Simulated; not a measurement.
# LiGaSi2O6 (C2/c): the host for defect calculations, part 3 of 4

Aim: the runs on the perfect crystal LiGaSi2O6 (C2/c) that a defect calculation needs first.

Plane-wave PAW DFT, PBEsol; relaxation of the host's cell and atoms; PAW set soft_1 (the session's first sound run).

So far. Step 3 (Dielectric tensors of the host): The principal values of the electronic dielectric tensor are 3.12, 3.13 and 3.17. The principal values of the static dielectric tensor are 7.80, 10.33 and 10.46.

## Step 6: Defect free supercell relaxed from its symmetric sites

This cell, the one that will hold the defects, is built from the relaxed host. Its coarser k-points can move the atoms a little, so it is relaxed from the symmetric sites, as the reference for the test of stability.

This step: plane-wave PAW DFT, PBEsol; relaxation of the defect-free supercell from its symmetric sites; PAW set soft_1.

pristine.symmetric/input.yaml

```yaml
crystal:
  lattice:
    - [-1.8169505209, 8.6050356094, 4.965310233]
    - [7.7622397901, 0.0, 4.9305836228]
    - [9.5791903111, 8.6050356094, -0.0347266102]
  atoms:
    - { symbol: Li, position: [0.0037298449, 0.7462701551, 0.2537298449] }
    - { symbol: Li, position: [0.0037298449, 0.7462701551, 0.7537298449] }
    - { symbol: Li, position: [0.5037298449, 0.2462701551, 0.2537298449] }
    - { symbol: Li, position: [0.5037298449, 0.2462701551, 0.7537298449] }
    - { symbol: Li, position: [-0.0037298449, 0.2537298449, 0.2462701551] }
    - { symbol: Li, position: [-0.0037298449, 0.2537298449, 0.7462701551] }
    - { symbol: Li, position: [0.4962701551, 0.7537298449, 0.2462701551] }
    - { symbol: Li, position: [0.4962701551, 0.7537298449, 0.7462701551] }
    - { symbol: Ga, position: [0.3255635324, 0.4244364676, 0.0755635324] }
    - { symbol: Ga, position: [0.3255635324, 0.4244364676, 0.5755635324] }
    - { symbol: Ga, position: [0.8255635324, 0.9244364676, 0.0755635324] }
    - { symbol: Ga, position: [0.8255635324, 0.9244364676, 0.5755635324] }
    - { symbol: Ga, position: [0.1744364676, 0.0755635324, 0.4244364676] }
    - { symbol: Ga, position: [0.1744364676, 0.0755635324, 0.9244364676] }
    - { symbol: Ga, position: [0.6744364676, 0.5755635324, 0.4244364676] }
    - { symbol: Ga, position: [0.6744364676, 0.5755635324, 0.9244364676] }
    - { symbol: Si, position: [0.2774339142, 0.4832787651, 0.3139403746] }
    - { symbol: Si, position: [0.2774339142, 0.4832787651, 0.8139403746] }
    - { symbol: Si, position: [0.7774339142, -0.0167212349, 0.3139403746] }
    - { symbol: Si, position: [0.7774339142, -0.0167212349, 0.8139403746] }
    - { symbol: Si, position: [0.0639403746, 0.6753469461, 0.0274339142] }
    - { symbol: Si, position: [0.0639403746, 0.6753469461, 0.5274339142] }
    - { symbol: Si, position: [0.5639403746, 0.1753469461, 0.0274339142] }
    - { symbol: Si, position: [0.5639403746, 0.1753469461, 0.5274339142] }
    - { symbol: Si, position: [0.2225660858, 1.0167212349, 0.1860596254] }
    - { symbol: Si, position: [0.2225660858, 1.0167212349, 0.6860596254] }
    - { symbol: Si, position: [0.7225660858, 0.5167212349, 0.1860596254] }
    - { symbol: Si, position: [0.7225660858, 0.5167212349, 0.6860596254] }
    - { symbol: Si, position: [0.4360596254, 0.8246530539, 0.4725660858] }
    - { symbol: Si, position: [0.4360596254, 0.8246530539, 0.9725660858] }
    - { symbol: Si, position: [0.9360596254, 0.3246530539, 0.4725660858] }
    - { symbol: Si, position: [0.9360596254, 0.3246530539, 0.9725660858] }
    - { symbol: O, position: [0.307700157, 0.3365661835, 0.2767000313] }
    - { symbol: O, position: [0.307700157, 0.3365661835, 0.7767000313] }
    - { symbol: O, position: [0.807700157, 0.8365661835, 0.2767000313] }
    - { symbol: O, position: [0.807700157, 0.8365661835, 0.7767000313] }
    - { symbol: O, position: [0.0267000313, 0.8290336281, 0.057700157] }
    - { symbol: O, position: [0.0267000313, 0.8290336281, 0.557700157] }
    - { symbol: O, position: [0.5267000313, 0.3290336281, 0.057700157] }
    - { symbol: O, position: [0.5267000313, 0.3290336281, 0.557700157] }
    - { symbol: O, position: [0.192299843, 0.1634338165, 0.2232999687] }
    - { symbol: O, position: [0.192299843, 0.1634338165, 0.7232999687] }
    - { symbol: O, position: [0.692299843, 0.6634338165, 0.2232999687] }
    - { symbol: O, position: [0.692299843, 0.6634338165, 0.7232999687] }
    - { symbol: O, position: [0.4732999687, 0.6709663719, 0.442299843] }
    - { symbol: O, position: [0.4732999687, 0.6709663719, 0.942299843] }
    - { symbol: O, position: [0.9732999687, 0.1709663719, 0.442299843] }
    - { symbol: O, position: [0.9732999687, 0.1709663719, 0.942299843] }
    - { symbol: O, position: [0.363587497, 0.4677451679, 0.3988944244] }
    - { symbol: O, position: [0.363587497, 0.4677451679, 0.8988944244] }
    - { symbol: O, position: [0.863587497, 0.9677451679, 0.3988944244] }
    - { symbol: O, position: [0.863587497, 0.9677451679, 0.8988944244] }
    - { symbol: O, position: [0.1488944244, 0.5197729106, 0.113587497] }
    - { symbol: O, position: [0.1488944244, 0.5197729106, 0.613587497] }
    - { symbol: O, position: [0.6488944244, 0.0197729106, 0.113587497] }
    - { symbol: O, position: [0.6488944244, 0.0197729106, 0.613587497] }
    - { symbol: O, position: [0.136412503, 0.0322548321, 0.1011055756] }
    - { symbol: O, position: [0.136412503, 0.0322548321, 0.6011055756] }
    - { symbol: O, position: [0.636412503, 0.5322548321, 0.1011055756] }
    - { symbol: O, position: [0.636412503, 0.5322548321, 0.6011055756] }
    - { symbol: O, position: [0.3511055756, 0.9802270894, 0.386412503] }
    - { symbol: O, position: [0.3511055756, 0.9802270894, 0.886412503] }
    - { symbol: O, position: [0.8511055756, 0.4802270894, 0.386412503] }
    - { symbol: O, position: [0.8511055756, 0.4802270894, 0.886412503] }
    - { symbol: O, position: [0.0958156427, 0.4491357708, 0.4087418993] }
    - { symbol: O, position: [0.0958156427, 0.4491357708, 0.9087418993] }
    - { symbol: O, position: [0.5958156427, 0.9491357708, 0.4087418993] }
    - { symbol: O, position: [0.5958156427, 0.9491357708, 0.9087418993] }
    - { symbol: O, position: [0.1587418993, 0.7963066872, 0.3458156427] }
    - { symbol: O, position: [0.1587418993, 0.7963066872, 0.8458156427] }
    - { symbol: O, position: [0.6587418993, 0.2963066872, 0.3458156427] }
    - { symbol: O, position: [0.6587418993, 0.2963066872, 0.8458156427] }
    - { symbol: O, position: [0.4041843573, 0.0508642292, 0.0912581007] }
    - { symbol: O, position: [0.4041843573, 0.0508642292, 0.5912581007] }
    - { symbol: O, position: [0.9041843573, 0.5508642292, 0.0912581007] }
    - { symbol: O, position: [0.9041843573, 0.5508642292, 0.5912581007] }
    - { symbol: O, position: [0.3412581007, 0.7036933128, 0.1541843573] }
    - { symbol: O, position: [0.3412581007, 0.7036933128, 0.6541843573] }
    - { symbol: O, position: [0.8412581007, 0.2036933128, 0.1541843573] }
    - { symbol: O, position: [0.8412581007, 0.2036933128, 0.6541843573] }
basis:
  ecutwfc: 420
  xc_grid: 2
hamiltonian:
  xc: pbesol
  pseudopotentials: { kind: paw, paw: { folder: soft_1 }, xc_functional: pbe }
kpoints:
  mp_grid: { grid: [1, 1, 1], shift: [0.25, 0.25, 0.25] }
scf:
  occupations: { method: fermi_dirac, width: 0.01 }
  max_iter: 80
output:
  forces: true
relax:
  f_tol: 0.01
  max_steps: 60
  escape_saddle: false
checkpoint:
  write: "../pristine.symmetric.run"
  compress: false
  write_wavefunctions: false
  write_every: 100000
```

Started as:

```sh
$ dft run input.yaml --threads 4 --pin off --max-ram 7536MiB --backend cpu --events-out ev --progress --plain --runs-dir out
```

Numbers of over 12 decimals in the logs are rounded to 6 here.

Output:

```text
[...]
Crystal: 80 atoms, lattice volume = 817.488 Å³
Basis set: ecut = 420 eV, 15987 PW (Γ), exchange–correlation on 144×128×180 points (8 copies of the dense FFT grid, shifted against one another)
Bands: 320, of which v1, the nominal top of the filled ones, is band 240 counted from 1 (239 counted from 0)
Symmetry: 8 space group operations
k-points: 1
[...]
SCF iter   1: F=—  HF=-68548.302317 eV  |F-HF|=—  |Δ(HF+E_count)|=         —  Δρ=1.23e-1  dr2=1.01e2  ethr=3.10e-3  ⟨swp⟩=6.0  Hψ=1395  notcnv=0  defer=10
[...]
SCF iter   9: F=-68515.326611 eV  HF=-68515.326609 eV  |F-HF|=2.62e-6  |Δ(HF+E_count)|=   2.91e-5  Δρ=1.76e-5  dr2=2.16e-6  ethr=5.21e-10  ⟨swp⟩=3.0  Hψ=1189  notcnv=0
SCF 1 converged in 9 iterations: F = -68515.326611 eV  dr2 = 2.16e-6
[...]
relax step   1: F+E_penalty+E_count = -68515.32661144 eV  Δ(F+E_penalty+E_count) = +0.000e0 eV  max|allowed force component| = 5.849e-3 eV/Å  Δτ_max = 0.0000 Å  (9 SCF iters, dr2 threshold 2.50e-6 eV, accepted)
[...]
SCF iter   4: F=-68515.326612 eV  HF=-68515.326612 eV  |F-HF|=7.26e-9  |Δ(HF+E_count)|=   8.94e-8  Δρ=1.27e-6  dr2=1.15e-8  ethr=2.08e-11  ⟨swp⟩=4.0  Hψ=940  notcnv=0
SCF 2 converged in 4 iterations: F = -68515.326612 eV  dr2 = 1.15e-8
relax step   2: F+E_penalty+E_count = -68515.32661219 eV  Δ(F+E_penalty+E_count) = -7.569e-7 eV  max|allowed force component| = 5.863e-3 eV/Å  Δτ_max = 0.0000 Å  (4 SCF iters, accepted)
SCF converged after 4 iterations
Free energy (F): -68515.326612 eV
[...]
Internal energy: -68515.326612 eV  (E = F + TS)
E sigma→0 (E₀):  -68515.326612 eV
Fermi energy:    7.630787 eV
[...]
--- Forces (eV/Å), atoms counted from 1 ---
  atom   1  Li    -0.00274600    -0.00124973    -0.00078030
  atom   2  Li    -0.00274600    -0.00124973    -0.00078030
  atom   3  Li    -0.00274600    -0.00124973    -0.00078030
  atom   4  Li    -0.00274600    -0.00124973    -0.00078030
  atom   5  Li     0.00274600     0.00124973     0.00078030
  atom   6  Li     0.00274600     0.00124973     0.00078030
  atom   7  Li     0.00274600     0.00124973     0.00078030
  atom   8  Li     0.00274600     0.00124973     0.00078030
  atom   9  Ga    -0.00144206    -0.00058360     0.00120069
  atom  10  Ga    -0.00144206    -0.00058360     0.00120069
  atom  11  Ga    -0.00144206    -0.00058360     0.00120069
  atom  12  Ga    -0.00144206    -0.00058360     0.00120069
  atom  13  Ga     0.00144206     0.00058360    -0.00120069
  atom  14  Ga     0.00144206     0.00058360    -0.00120069
  atom  15  Ga     0.00144206     0.00058360    -0.00120069
  atom  16  Ga     0.00144206     0.00058360    -0.00120069
  atom  17  Si     0.00213555     0.00007625     0.00480476
  atom  18  Si     0.00213555     0.00007625     0.00480476
  atom  19  Si     0.00213555     0.00007625     0.00480476
  atom  20  Si     0.00213555     0.00007625     0.00480476
  atom  21  Si    -0.00586343     0.00438918     0.00386769
  atom  22  Si    -0.00586343     0.00438918     0.00386769
  atom  23  Si    -0.00586343     0.00438918     0.00386769
  atom  24  Si    -0.00586343     0.00438918     0.00386769
  atom  25  Si    -0.00213555    -0.00007625    -0.00480476
  atom  26  Si    -0.00213555    -0.00007625    -0.00480476
  atom  27  Si    -0.00213555    -0.00007625    -0.00480476
  atom  28  Si    -0.00213555    -0.00007625    -0.00480476
  atom  29  Si     0.00586343    -0.00438918    -0.00386769
  atom  30  Si     0.00586343    -0.00438918    -0.00386769
  atom  31  Si     0.00586343    -0.00438918    -0.00386769
  atom  32  Si     0.00586343    -0.00438918    -0.00386769
  atom  33  O     -0.00241027     0.00052375     0.00312461
  atom  34  O     -0.00241027     0.00052375     0.00312461
  atom  35  O     -0.00241027     0.00052375     0.00312461
  atom  36  O     -0.00241027     0.00052375     0.00312461
  atom  37  O     -0.00351755     0.00414268     0.00143619
  atom  38  O     -0.00351755     0.00414268     0.00143619
  atom  39  O     -0.00351755     0.00414268     0.00143619
  atom  40  O     -0.00351755     0.00414268     0.00143619
[...]
atom  69  O      0.00424034    -0.00019827     0.00480696
  atom  70  O      0.00424034    -0.00019827     0.00480696
  atom  71  O      0.00424034    -0.00019827     0.00480696
  atom  72  O      0.00424034    -0.00019827     0.00480696
  atom  73  O     -0.00151618     0.00147288    -0.00006574
  atom  74  O     -0.00151618     0.00147288    -0.00006574
  atom  75  O     -0.00151618     0.00147288    -0.00006574
  atom  76  O     -0.00151618     0.00147288    -0.00006574
  atom  77  O     -0.00424034     0.00019827    -0.00480696
  atom  78  O     -0.00424034     0.00019827    -0.00480696
  atom  79  O     -0.00424034     0.00019827    -0.00480696
  atom  80  O     -0.00424034     0.00019827    -0.00480696
  max |Σ_I F_I| component: 8.67e-18 eV/Å
--- Relaxed structure (2 steps of the walk, 2 accepted, 0 SCFs on fresh bases) ---
  F+E_penalty+E_count = -68515.32661219 eV   max|allowed force component| = 5.863e-3 eV/Å
  atoms:
    - { symbol: Li, position: [0.003730, 0.746270, 0.253730] }
    - { symbol: Li, position: [0.003730, 0.746270, 0.753730] }
    - { symbol: Li, position: [0.503730, 0.246270, 0.253730] }
    - { symbol: Li, position: [0.503730, 0.2462701551, 0.753730] }
    - { symbol: Li, position: [-0.003730, 0.253730, 0.246270] }
    - { symbol: Li, position: [-0.003730, 0.253730, 0.7462701551] }
    - { symbol: Li, position: [0.496270, 0.753730, 0.246270] }
    - { symbol: Li, position: [0.496270, 0.7537298449, 0.746270] }
    - { symbol: Ga, position: [0.325564, 0.424436, 0.075564] }
    - { symbol: Ga, position: [0.3255635324, 0.424436, 0.575564] }
    - { symbol: Ga, position: [0.825564, 0.924436, 0.075564] }
    - { symbol: Ga, position: [0.8255635324, 0.924436, 0.575564] }
    - { symbol: Ga, position: [0.174436, 0.075564, 0.4244364676] }
    - { symbol: Ga, position: [0.174436, 0.0755635324, 0.924436] }
    - { symbol: Ga, position: [0.674436, 0.5755635324, 0.4244364676] }
    - { symbol: Ga, position: [0.6744364676, 0.5755635324, 0.924436] }
    - { symbol: Si, position: [0.277434, 0.4832787651, 0.313940] }
    - { symbol: Si, position: [0.277434, 0.483279, 0.8139403746] }
    - { symbol: Si, position: [0.777434, -0.016721, 0.313940] }
    - { symbol: Si, position: [0.7774339142, -0.016721, 0.8139403746] }
    - { symbol: Si, position: [0.063940, 0.675347, 0.027434] }
    - { symbol: Si, position: [0.063940, 0.675347, 0.5274339142] }
    - { symbol: Si, position: [0.5639403746, 0.175347, 0.027434] }
    - { symbol: Si, position: [0.5639403746, 0.1753469461, 0.527434] }
    - { symbol: Si, position: [0.222566, 1.016721, 0.186060] }
    - { symbol: Si, position: [0.222566, 1.016721, 0.686060] }
    - { symbol: Si, position: [0.7225660858, 0.516721, 0.186060] }
    - { symbol: Si, position: [0.7225660858, 0.516721, 0.6860596254] }
    - { symbol: Si, position: [0.4360596254, 0.824653, 0.472566] }
    - { symbol: Si, position: [0.436060, 0.824653, 0.972566] }
    - { symbol: Si, position: [0.9360596254, 0.324653, 0.472566] }
    - { symbol: Si, position: [0.9360596254, 0.324653, 0.972566] }
    - { symbol: O, position: [0.307700157, 0.336566, 0.2767000313] }
    - { symbol: O, position: [0.307700, 0.336566, 0.776700] }
    - { symbol: O, position: [0.807700157, 0.836566, 0.2767000313] }
    - { symbol: O, position: [0.807700, 0.836566, 0.776700] }
    - { symbol: O, position: [0.026700, 0.829034, 0.057700] }
    - { symbol: O, position: [0.026700, 0.829034, 0.557700] }
    - { symbol: O, position: [0.526700, 0.329034, 0.057700] }
    - { symbol: O, position: [0.5267000313, 0.329034, 0.557700157] }
    - { symbol: O, position: [0.192300, 0.163434, 0.223300] }
    - { symbol: O, position: [0.192299843, 0.163434, 0.723300] }
    - { symbol: O, position: [0.692299843, 0.663434, 0.223300] }
    - { symbol: O, position: [0.692300, 0.663434, 0.723300] }
    - { symbol: O, position: [0.473300, 0.670966, 0.442299843] }
    - { symbol: O, position: [0.473300, 0.670966, 0.942300] }
    - { symbol: O, position: [0.973300, 0.170966, 0.442300] }
    - { symbol: O, position: [0.973300, 0.170966, 0.942300] }
    - { symbol: O, position: [0.363587, 0.467745, 0.398894] }
    - { symbol: O, position: [0.363587, 0.467745, 0.898894] }
    - { symbol: O, position: [0.863587, 0.967745, 0.3988944244] }
    - { symbol: O, position: [0.863587, 0.967745, 0.898894] }
    - { symbol: O, position: [0.1488944244, 0.519773, 0.113587] }
    - { symbol: O, position: [0.148894, 0.519773, 0.613587] }
    - { symbol: O, position: [0.6488944244, 0.019773, 0.113587] }
    - { symbol: O, position: [0.648894, 0.019773, 0.613587497] }
    - { symbol: O, position: [0.136413, 0.032255, 0.101106] }
    - { symbol: O, position: [0.136413, 0.032255, 0.6011055756] }
    - { symbol: O, position: [0.636413, 0.532255, 0.1011055756] }
    - { symbol: O, position: [0.636413, 0.532255, 0.601106] }
    - { symbol: O, position: [0.3511055756, 0.980227, 0.386413] }
    - { symbol: O, position: [0.351106, 0.980227, 0.886412503] }
    - { symbol: O, position: [0.851106, 0.480227, 0.386413] }
    - { symbol: O, position: [0.851106, 0.480227, 0.886413] }
    - { symbol: O, position: [0.095816, 0.4491357708, 0.4087418993] }
    - { symbol: O, position: [0.095816, 0.449136, 0.908742] }
    - { symbol: O, position: [0.5958156427, 0.9491357708, 0.408742] }
    - { symbol: O, position: [0.5958156427, 0.949136, 0.908742] }
    - { symbol: O, position: [0.1587418993, 0.7963066872, 0.345816] }
    - { symbol: O, position: [0.158742, 0.7963066872, 0.845816] }
    - { symbol: O, position: [0.6587418993, 0.296307, 0.345816] }
    - { symbol: O, position: [0.658742, 0.296307, 0.845816] }
    - { symbol: O, position: [0.4041843573, 0.0508642292, 0.091258] }
    - { symbol: O, position: [0.4041843573, 0.050864, 0.5912581007] }
    - { symbol: O, position: [0.904184, 0.550864, 0.091258] }
    - { symbol: O, position: [0.904184, 0.550864, 0.591258] }
    - { symbol: O, position: [0.341258, 0.7036933128, 0.154184] }
    - { symbol: O, position: [0.3412581007, 0.7036933128, 0.6541843573] }
    - { symbol: O, position: [0.841258, 0.203693, 0.154184] }
    - { symbol: O, position: [0.8412581007, 0.203693, 0.654184] }
```

It took 13 s on 4 threads of Arm Neoverse V1, shared host; peak memory 1.7 GiB.

No atom moved by 0.005 Å in the relaxation.

(Continued in part 4 of 4.)

[Logs are printed without paths, hosts, clocks, repeated set-up lines and the standing remarks that a program may print on its own settings, such as how far it seeks lower states.]

[Hosts, paths, dates, database ids (printed as entryN), source tags and the programs' standing remarks are cut or masked in the printed files.]

[Runs of the host that timed out are not shown.]

[For some hosts the program warned that the k-mesh of the response run may be too coarse for force constants and the static dielectric constant; such warnings are not always shown.]
